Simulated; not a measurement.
## TaN, mode at q = (0, -0.5, -0.5) of 262.0i cm⁻¹, pattern of space group no. 129: energy from the parent against largest atomic shift, fitted and tested on a withheld row

System: TaN, mode at q = (0, -0.5, -0.5) of 262.0i cm⁻¹, pattern of space group no. 129, 2 Ta and 2 N in the cell. Cell as run: a = 3.093, b = 3.093, c = 4.375 Å, angles 90.0, 90.0, 90.0°, 4 atoms. From the study “What TaN (Fm-3m) distorts into”.

Method: DFT PBEsol, scalar-relativistic, plane waves, PAW; PAW set soft_1. Settings shared by all rows: cutoff 420 eV, Methfessel-Paxton occupations, smearing width 0.2 eV. Each path keeps the symmetry of its pattern, so a lower phase may lie along a pattern not tried. Spin-orbit coupling is left out, which can matter for the heavy elements here.

Computed values, one withheld:

| largest atomic shift (Å) | energy from the parent (meV/atom) |
| --- | --- |
| 0 | 0.0 |
| 0.04 | -5.2 |
| 0.08 | -13.8 |
| 0.14 | ? |
| 0.22 | -8.8 |
| 0.32 | 84.8 |

Choose a law, fit it, and give the withheld energy from the parent (largest atomic shift = 0.14 Å).

**Law.** Measured from the parent, where it is zero, the energy is expanded in even powers of the amplitude, as for a mode whose two signs are alike. In symbols, E = c2 u² + c4 u⁴ + c6 u⁶, with energy from the parent in meV/atom.

**Fit.** Least squares on 4 rows gives c2 = -2614.9, c4 = 65197.7 and c6 = -308344.

| largest atomic shift (Å) | computed | fit | computed − fit |
| --- | --- | --- | --- |
| 0.04 | -5.2 | -4.02 | -1.18 |
| 0.08 | -13.8 | -14.15 | 0.35 |
| 0.22 | -8.8 | -8.79 | -0.01 |
| 0.32 | 84.8 | 84.80 | 0.00 |

The quadratic term is negative, so the parent is unstable along this mode; the fit's minimum lies at u = 0.156 Å, 29.5 meV/atom down.

**Prediction.** At largest atomic shift = 0.14 Å the law predicts -28.53 meV/atom. The computed value is -23.6 meV/atom, 4.93 above the prediction (17.3 % of it). The row lies between fitted rows, so this is an interpolation.

So the prediction fails: the law follows the fitted rows but not this one.

Wall times in the study that this comes from, which may hold more runs than are used here (PBEsol, TaN, cutoff 420 eV), all on 4 threads of Arm Neoverse V1, shared host:

| run | atoms | k-mesh | q-mesh | runs | wall time |
| --- | --- | --- | --- | --- | --- |
| SCF | 2 | 8×8×8 | – | 1 | 0.49 s |
| cell relaxation | 2 | 16×16×16 | – | 2 | 2.2 to 4 s each |
| DFPT phonons | 2 | 16×16×16 | – | 1 | 8.8 s |
| DFPT phonons | 2 | 16×16×16 | 4×4×4 | 1 | 4.2 min |
| SCF | 4 | 14×14×10 | – | 6 | 2.8 to 3.6 s each |

[Hosts, paths, dates, database ids (printed as entryN), source tags and the programs' standing remarks are cut or masked in the printed files.]
